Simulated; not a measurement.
# NaVF3: exchange against the Hubbard U, a fit and a prediction

How does one exchange coupling of NaVF3 follow the Hubbard U? One row of the series is withheld as a test of the fit.

Calculated with an electronic-structure code; PBEsol with U = 3.2 eV on V d; plane-wave spin-polarised DFT, collinear, PAW, exchange couplings from one run's states; PAW set soft_1.

### Step 1. The structure

The structure is cubic, space group Pm-3m (No. 221). The conventional cell has a = 4.168 Å, b = 4.168 Å, c = 4.168 Å, α = 90.00°, β = 90.00°, γ = 90.00°. Na has 12 F at 2.95 Å nearest. Nearest to V lie 6 F at 2.08 Å. Nearest to F lie 2 V at 2.08 Å. Farther neighbours and most contacts between anions are not listed.

### Step 2. The reference run

File input.yaml:

```yaml
crystal:
  lattice:
    - [8.335674, 0.0, 0.0]
    - [4.167837, 4.167837, 0.0]
    - [4.167837, 0.0, 4.167837]
  atoms:
    - { symbol: Na, position: [0.0, 0.0, 0.0] }
    - { symbol: Na, position: [0.5, 0.0, 0.0] }
    - { symbol: V, position: [0.75, 0.5, 0.5], spin: 2.2 }
    - { symbol: V, position: [0.25, 0.5, 0.5], spin: -2.2 }
    - { symbol: F, position: [0.5, 0.5, 0.5] }
    - { symbol: F, position: [0.0, 0.5, 0.5] }
    - { symbol: F, position: [0.0, 0.0, 0.5] }
    - { symbol: F, position: [0.5, 0.0, 0.5] }
    - { symbol: F, position: [0.0, 0.5, 0.0] }
    - { symbol: F, position: [0.5, 0.5, 0.0] }
magnetization:
  spin_polarized: true
kpoints:
  mp_grid: { grid: [4, 8, 8] }
  band_path:
    path:
      - [0.0, 0.0, 0.0]
      - [0.0, 0.5, 0.0]
      - [0.25, 0.625, 0.25]
      - [0.75, 0.75, 0.375]
      - [0.0, 0.0, 0.0]
      - [0.5, 0.5, 0.5]
      - [0.5, 0.75, 0.25]
    npoints: 11
hamiltonian:
  xc: pbesol
  hubbard:
    sites: [{ species: V, l: d, u_eff: 3.2, starting_ns: occupation_matrices }]
  pseudopotentials: { kind: paw, paw: { folder: soft_1 }, xc_functional: pbe }
scf:
  occupations: { method: fermi_dirac, width: 0.05 }
  lower_state_search: "off"
output:
  write_bands: true
  eigenstates:
    nscf_kmesh: { grid: [4, 8, 8] }
    top_band: c86
    exchange_couplings: { magnetic: [{ species: V }] }
checkpoint:
  read: ground.run
```

Command:

```
$ dft run input.yaml --threads 4 --pin off --max-ram 8192MiB --backend cpu --events-out ev --progress --plain --runs-dir out
```

Numbers of over 12 decimals in the logs are rounded to 6 here.

Log:

```text
[...]
k-point 0 ↑: bands = [... 39 lower, 1.3443, 5.0860, 5.0860, 5.0860, 6.8069, 9.3956, 9.3956, 10.8696, ... 9 higher]
  k-point 1 ↑: bands = [... 39 lower, 1.3430, 5.0862, 5.1161, 5.1161, 7.0343, 9.3989, 9.5083, 10.7097, ... 9 higher]
  k-point 2 ↑: bands = [... 39 lower, 1.3404, 5.0878, 5.1809, 5.1809, 7.6367, 9.4067, 9.6709, 10.6098, ... 9 higher]
  k-point 18 ↓: bands = [... 39 lower, 1.0832, 5.1485, 5.2005, 5.2005, 8.9573, 9.0178, 9.7870, 9.7870, ... 9 higher]
Occupation matrices written to <dir>
[key lines of the parts left out:]
SCF converged after 11 iterations
Magnetization: 0.0000 μB (43.0000 up, 43.0000 down)
Free energy (F): -13530.872924 eV
Fermi energy:    6.165918 eV
```

Elapsed: 3.3 min, on 4 threads of Arm Neoverse V2, shared host; peak memory 2.1 GiB; 13 min of CPU time.

The state is antiferromagnetic, the couplings are taken by the formula for constrained moments, and E = −Σ J_ij e_i·e_j over ordered pairs of unit vectors. The series follows the V–V pairs at 4.17 Å that are the strongest in this run. The other runs read the same saved state with another U_eff and converge it again.

### Step 3. The series

| U (eV) | J (meV) | mean-field temperature (K) | largest moment (μB) | cheapest rotation on the mesh | gap |
| --- | --- | --- | --- | --- | --- |
| 0 | -4.903 | 222 | 2.18 | not negative | none |
| 1.6 | -3.565 | 167 | 2.22 | not negative | open |
| 2.4 | ? | ? | ? | ? | ? |
| 3.2 | -2.617 | 122 | 2.24 | not negative | open |
| 4 | -2.291 | 107 | 2.25 | not negative | open |
| 4.8 | -2.026 | 94.6 | 2.26 | not negative | open |

The cheapest rotation is the lowest energy of a small turn of the moments; a negative one marks a state that is not the lowest by its couplings. Wanted: J at U = 2.4 eV.

### Step 4. The fit

As a first guess: antiferromagnetic exchange by virtual hops, direct or through an anion, goes as t²/(U + Δ) in its simplest form, with a hopping t and an offset Δ that U does not change. Then 1/|J| is a straight line in U: 1/|J| = a + b U.

| x = U | y = 1/\|J\| | x − x̄ | y − ȳ | fit |
| --- | --- | --- | --- | --- |
| 0 | 0.2040 | -2.72 | -0.155 | 0.1945 |
| 1.6 | 0.2805 | -1.12 | -0.0788 | 0.2915 |
| 3.2 | 0.3821 | 0.48 | 0.0228 | 0.3884 |
| 4 | 0.4365 | 1.28 | 0.0772 | 0.4369 |
| 4.8 | 0.4936 | 2.08 | 0.134 | 0.4854 |

With x̄ = 2.72 and ȳ = 0.3593, least squares gives b = Σ(x − x̄)(y − ȳ)/Σ(x − x̄)² = 0.06060 and a = ȳ − b x̄ = 0.1945. At x = 2.4 the line gives y = 0.3399, so J = -2.94 meV.

### Step 5. Results

```json
{
 "J predicted by the fit": "-2.94 meV",
 "J of the withheld run": "-3.03 meV",
 "mean-field temperature of the withheld run": "142 K",
 "largest moment of the withheld run": "2.24 μB",
 "its cheapest rotation and gap": "not negative, open"
}
```

In words: The fit predicts -2.94 meV, and the withheld run gave -3.03 meV: a miss of 2.9 %. The line holds the rows used within 5 % of J. No offset Δ is read from this fit.

Caveats: Temperatures are mean-field values for classical spins, which lie above the model's own transition. Against total energies, these couplings put the other orders at 11 meV («antiferro q=(0,1/2,1/2) +−», self-consistent 10), 21 meV («antiferro q=(0,0,1/2) +−», self-consistent 21) and 31 meV («ferro +», self-consistent 31) a magnetic atom above «antiferro q=(1/2,1/2,1/2) +−» (free energies at a smearing of 0.05 eV; pairs out to 10.2 Å, the last 1 Å of which moves the sums by up to 0.0054 meV; q in fractions of the reciprocal vectors of the smallest cell). The cell is a computed entry of a database, at its computed volume; whether it is the phase that this substance takes at low temperature was not checked, so the results belong to this structure alone. The program's own search for lower states was off in the run that this rests on.

[Logs and program files are shortened in this print: banners, set-up blocks, solver, clock and traceback lines can be left out without a mark of their own.]

[Logs are printed without paths, hosts, clocks, repeated set-up lines and the standing remarks that a program may print on its own settings, such as how far it seeks lower states.]

[Hosts, paths, dates, database ids (printed as entryN), source tags and the programs' standing remarks are cut or masked in the printed files.]

[Where a cell is said to come from a database of computed structures, the database is the Materials Project.]
